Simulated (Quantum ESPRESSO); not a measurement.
# Bands by layer and vacuum level of bilayer T-PtS2, part 8 of 8

Aim: the bands that angle-resolved photoemission would see on bilayer T-PtS2, and the vacuum level. Spin–orbit coupling is left out of the bands unless a step names it.

Quantum ESPRESSO 7.5; DFT, PBE, plane waves, ultrasoft GBRV pseudopotentials, scalar-relativistic.

So far. Step 2 (The crystal that the slab is cut from: self-consistent …): At this level the gap is 0.84 eV on the k-mesh of the self-consistent run, which can miss the band edges.

### Step 9. Bands by layer (continued)

A(k,E), total over k along the path and E. Zero: valence-band maximum.

Values in eV⁻¹, 12 rows by 16 columns, each cell a mean:
```
0.17 0.17 0.15 0.19 0.55 1.55 2.21 1.89 1.06 0.60 1.17 1.48 1.55 1.12 0.29 0.18
0.10 0.11 0.11 0.12 0.15 0.27 0.41 0.34 0.21 0.17 0.19 0.24 0.27 0.20 0.13 0.10
0.41 0.49 0.46 0.39 0.54 1.56 2.63 2.12 1.07 0.83 0.97 1.40 1.68 1.22 0.73 0.43
2.35 2.33 2.46 2.64 2.66 1.93 0.87 1.39 2.29 2.07 2.12 2.01 1.76 2.19 2.47 2.37
0.90 0.87 0.83 0.82 0.85 0.63 0.39 0.50 0.73 0.96 0.66 0.28 0.22 0.26 0.49 0.87
0.56 0.94 1.32 1.94 2.70 2.64 2.55 2.59 2.76 2.20 1.12 0.44 0.26 0.31 0.50 0.53
2.97 2.32 2.60 3.15 2.46 2.86 3.61 3.31 2.45 3.05 3.54 2.30 1.42 2.18 2.74 3.01
2.07 3.36 3.05 1.88 1.79 1.53 1.17 1.29 1.78 1.78 2.29 4.27 5.92 4.17 2.89 2.01
3.16 1.62 1.02 1.04 2.03 3.02 3.09 3.08 2.57 1.92 2.17 2.46 2.03 2.85 2.66 3.25
2.46 3.25 3.67 3.53 2.21 0.81 0.57 0.65 1.44 2.34 2.24 2.44 2.73 2.97 3.33 2.45
3.81 3.30 3.48 3.66 3.40 2.95 2.58 2.74 3.24 3.68 3.58 2.65 2.18 2.03 2.42 3.72
1.37 1.59 1.22 1.09 1.47 2.09 2.51 2.33 1.74 1.28 1.40 1.69 1.51 1.63 1.79 1.42
```
Columns: k along the path (Å⁻¹) from 0 to 2.79; rows upwards: E (eV) from -7.28 to 5.26.

A(k,E), top over k along the path and E. Zero: valence-band maximum.

Ten even steps from '0' (0.03 eV⁻¹) to '9' (2.56 eV⁻¹), each cell a mean:
```
000000000223332210122222220000
000000000001110000000000000000
000000000000000000000000000000
000000000000000000000000000000
000000000012331100000111110000
222221112344334322233444432222
333333343320001332222221234432
322222221000000012211000000123
000000000000000000000000000000
000001112111111121100000000000
011222345443334454321000000010
543224554345554345653211123345
344344211234344211246532344443
123553223321111232224699643211
556433321111111112333589987655
321110111467776432234422242233
765433456532122453332222235667
223555531100000123333344444322
123444432221111223443333222331
764455666544444566665433333357
333332234567776543333110011333
000000000001110000001232232100
```
Columns: k along the path (Å⁻¹) from 0 to 2.79; rows upwards: E (eV) from -7.28 to 5.26.

A(k,E), middle over k along the path and E. Zero: valence-band maximum.

Ten even steps from '_' (0.02 eV⁻¹) to '@' (1.62 eV⁻¹), each cell a mean:
```
____________________..::----..______..------------::..______
______________________......______________......____________
____________________________________________________________
____________________________________________________________
__________________..::==++++--....____......::::::..________
::::::--::::::::--++****++****++========++++++++++==--::::::
--========++++**++++--..__..::========------::::::==++====--
--::::::--------::..__________..::::::....__________..::::--
______________........______........________________________
__________..::::----====--====----::..______________________
__....::::--==++**######%%######****==--::..__________..____
----::::::==####******%%@@%%******%%@@**----::::::----------
------==++**==::::--++++==++**==::..--****++----------------
::::--++++--::::====--::::::--====--::::==**##**++--::::::::
++**++--::::::::::................::----==++##%%%%++++****++
--::......__......::------------::::::::----::::--++--::--==
**++++========++++--....__....--==--::::----======++********
..::==++****++==..______________::====--------======++==::..
..--==++++++==--::::..........::::--++======++++==----==--..
@@%%**++++++**++++==----------==++++**##**++==----====++##@@
******++++==----==++++********++==----====::........::==****
__....__________________________________..--==========::..__
```
Columns: k along the path (Å⁻¹) from 0 to 2.79; rows upwards: E (eV) from -7.28 to 5.26.

Peaks of A(k,E) at the labelled points: for each region the eleven nearest the zero at most, each over 6 % of that point's highest, and the highest may be left out; weight and spread sum the levels within three half widths or 0.3 eV, so near peaks share levels. Peaks of the spectral function, the first 40 of 82 rows:

| point | weight on | E (eV) | A (1/eV) | weight near the peak | rms spread of levels (eV) |
| --- | --- | --- | --- | --- | --- |
| K | total | -6.02 | 7.296 | 6 | 0.142 |
| K | total | -4.22 | 6.415 | 4 | 0.048 |
| K | total | -3.26 | 5.039 | 4 | 0.224 |
| K | total | -2.8 | 2.627 | 4 | 0.224 |
| K | total | -1.6 | 4.444 | 4 | 0.15 |
| K | total | -1.38 | 4.414 | 4 | 0.15 |
| K | total | 1.14 | 3.474 | 2 | 0 |
| K | total | 1.86 | 3.45 | 2 | 0 |
| K | top | -5.96 | 2.589 | 2.134 | 0.144 |
| K | top | -4.22 | 2.56 | 1.603 | 0.048 |
| K | top | -3.24 | 1.999 | 1.467 | 0.2 |
| K | top | -1.6 | 1.792 | 1.641 | 0.15 |
| K | top | -1.38 | 1.827 | 1.641 | 0.15 |
| K | top | 1.14 | 1.356 | 0.787 | 0 |
| K | top | 1.86 | 1.216 | 0.698 | 0 |
| K | middle | -6.08 | 2.552 | 1.92 | 0.118 |
| K | middle | -4.22 | 1.39 | 0.851 | 0.047 |
| K | middle | -3.3 | 1.208 | 1.171 | 0.266 |
| K | middle | -2.78 | 0.961 | 1.171 | 0.266 |
| K | middle | -1.62 | 0.966 | 0.806 | 0.149 |
| K | middle | 1.14 | 0.85 | 0.478 | 0 |
| K | middle | 1.86 | 1.098 | 0.65 | 0 |
| Γ | total | -6.34 | 7.756 | 5 | 0.048 |
| Γ | total | -5.68 | 2.317 | 1 | 0 |
| Γ | total | -3.62 | 6.517 | 4 | 0.007 |
| Γ | total | -2.14 | 2.277 | 3 | 0.288 |
| Γ | total | -1.54 | 4.351 | 6 | 0.253 |
| Γ | total | -1.04 | 6.259 | 6 | 0.253 |
| Γ | total | -0.36 | 2.284 | 3 | 0.293 |
| Γ | total | 2.34 | 4.224 | 4 | 0.161 |
| Γ | total | 2.6 | 4.225 | 4 | 0.161 |
| Γ | total | 4.76 | 3.497 | 3 | 0.216 |
| Γ | total | 5.22 | 2.738 | 4 | 0.311 |
| Γ | top | -6.34 | 3.166 | 2.033 | 0.045 |
| Γ | top | -5.68 | 0.919 | 0.39 | 0 |
| Γ | top | -3.62 | 2.933 | 1.81 | 0.007 |
| Γ | top | -2.14 | 0.721 | 1.149 | 0.264 |
| Γ | top | -1.54 | 1.724 | 2.044 | 0.264 |
| Γ | top | -1.04 | 1.906 | 2.044 | 0.264 |
| Γ | top | -0.36 | 0.642 | 0.874 | 0.285 |

States with weight above 0.08 nearest the zero at K of the zone, within the window kept, -7.2 to 5.4 eV (levels that the program groups as degenerate share a row):

| E (eV) | weight, total | weight, top | weight, middle |
| --- | --- | --- | --- |
| -4.27 | 2.00 | 0.77 | 0.50 |
| -4.17 | 2.00 | 0.84 | 0.35 |
| -3.35 | 1.00 | 0.30 | 0.40 |
| -3.22 | 1.00 | 0.44 | 0.16 |
| -3.22 | 1.00 | 0.45 | 0.14 |
| -2.76 | 1.00 | 0.28 | 0.47 |
| -1.64 | 2.00 | 0.80 | 0.46 |
| -1.34 | 2.00 | 0.84 | 0.35 |
| 1.14 | 2.00 | 0.79 | 0.48 |
| 1.87 | 2.00 | 0.70 | 0.65 |

States with weight above 0.08 nearest the zero at Γ of the zone, within the window kept, -7.2 to 5.4 eV (levels that the program groups as degenerate share a row):

| E (eV) | weight, total | weight, top | weight, middle |
| --- | --- | --- | --- |
| -3.63 | 2.00 | 0.90 | 0.27 |
| -3.62 | 2.00 | 0.91 | 0.26 |
| -2.16 | 1.00 | 0.28 | 0.47 |
| -1.55 | 2.00 | 0.86 | 0.33 |
| -1.10 | 2.00 | 0.57 | 0.90 |
| -0.95 | 2.00 | 0.61 | 0.82 |
| -0.33 | 1.00 | 0.26 | 0.51 |
| 2.31 | 2.00 | 0.67 | 0.68 |
| 2.63 | 2.00 | 0.66 | 0.70 |
| 4.71 | 1.00 | 0.31 | 0.09 |

States with weight above 0.08 nearest the zero at M of the zone, within the window kept, -7.2 to 5.4 eV (levels that the program groups as degenerate share a row):

| E (eV) | weight, total | weight, top | weight, middle |
| --- | --- | --- | --- |
| -2.85 | 1.00 | 0.45 | 0.14 |
| -2.69 | 1.00 | 0.40 | 0.22 |
| -2.63 | 1.00 | 0.33 | 0.37 |
| -2.42 | 1.00 | 0.46 | 0.10 |
| -2.36 | 1.00 | 0.47 | 0.07 |
| -1.63 | 1.00 | 0.26 | 0.50 |
| 1.88 | 1.00 | 0.38 | 0.27 |
| 2.00 | 1.00 | 0.33 | 0.35 |
| 2.28 | 1.00 | 0.41 | 0.21 |
| 2.49 | 1.00 | 0.34 | 0.35 |

### Step 10. Summary of results

* ionisation potential: 5.64 eV
* electron affinity (Kohn–Sham): 4.73 eV

The valence top of bilayer T-PtS2 lies 5.64 eV below the vacuum and the lowest empty level 4.73 eV. The gap on the path is indirect, from a point between K and Γ to a point between Γ and M. At 21.2 eV the valence spectrum has its highest listed peaks within 10.8 eV at 1.4 eV (Pt 5d), 2.8 eV (Pt 5d), 4.3 eV (Pt 5d) and 5.9 eV (Pt 5d). At 1486.7 eV the valence spectrum has its highest listed peaks within 13 eV at 2.8 eV (Pt 5d), 4.3 eV (Pt 5d), 5.9 eV (Pt 5d) and 12.9 eV (S 3s). The shell named is the one with most of the intensity, cross sections included, not always the one with most states there. Spin–orbit coupling is left out, which matters for the heavy atoms here. The affinity uses the Kohn–Sham gap, which is too small, so the true affinity is lower and the true ionisation potential usually higher.

Wall times in the study that this comes from, which may hold more runs than are used here (PtS2, cutoff 544.2 eV), on shared hosts:

| program | run | level | atoms | k-mesh | hardware | wall time |
| --- | --- | --- | --- | --- | --- | --- |
| Quantum ESPRESSO's pw.x | SCF | PBE | 3 | 12×12×6 | 8 MPI ranks of Arm Neoverse N1 | 17 s |
| Quantum ESPRESSO's pw.x | states at fixed density | PBE | 3 | 12×12×8 | 8 MPI ranks of Arm Neoverse N1 | 22 s |
| Quantum ESPRESSO's projwfc.x | projections | PBE | 3 | 12×12×6 | 8 MPI ranks of Arm Neoverse N1 | 2.1 s |
| Quantum ESPRESSO's pw.x | cell relaxation | PBE+D3(BJ) | 6 | 6×6×1 | 8 MPI ranks of Arm Neoverse N1 | 3.4 min |
| Quantum ESPRESSO's pw.x | SCF | PBE | 6 | 12×12×1 | 8 MPI ranks of Arm Neoverse N1 | 61 s |
| Quantum ESPRESSO's pp.x and average.x | post-processing | PBE | 6 | 12×12×1 | 1 thread of Arm Neoverse N1 | 2.9 s |
| Quantum ESPRESSO's projwfc.x | projections | PBE | 6 | 12×12×1 | 8 MPI ranks of Arm Neoverse N1 | 1.6 s |
| Quantum ESPRESSO's pw.x | bands at fixed density | PBE | 6 | – | 8 MPI ranks of Arm Neoverse N1 | 68 s |

Each time is that of one step. Some steps read the files of earlier runs, which need not all be listed here.

[Logs are printed without paths, hosts, clocks, repeated set-up lines and the standing remarks that a program may print on its own settings, such as how far it seeks lower states.]

[Hosts, paths, dates, database ids (printed as entryN), source tags and the programs' standing remarks are cut or masked in the printed files.]

[Maps of the electrostatic potential energy from the unnamed code leave out the sawtooth potential of an applied field or a dipole correction, so their vacuum need not be flat; work functions include it.]
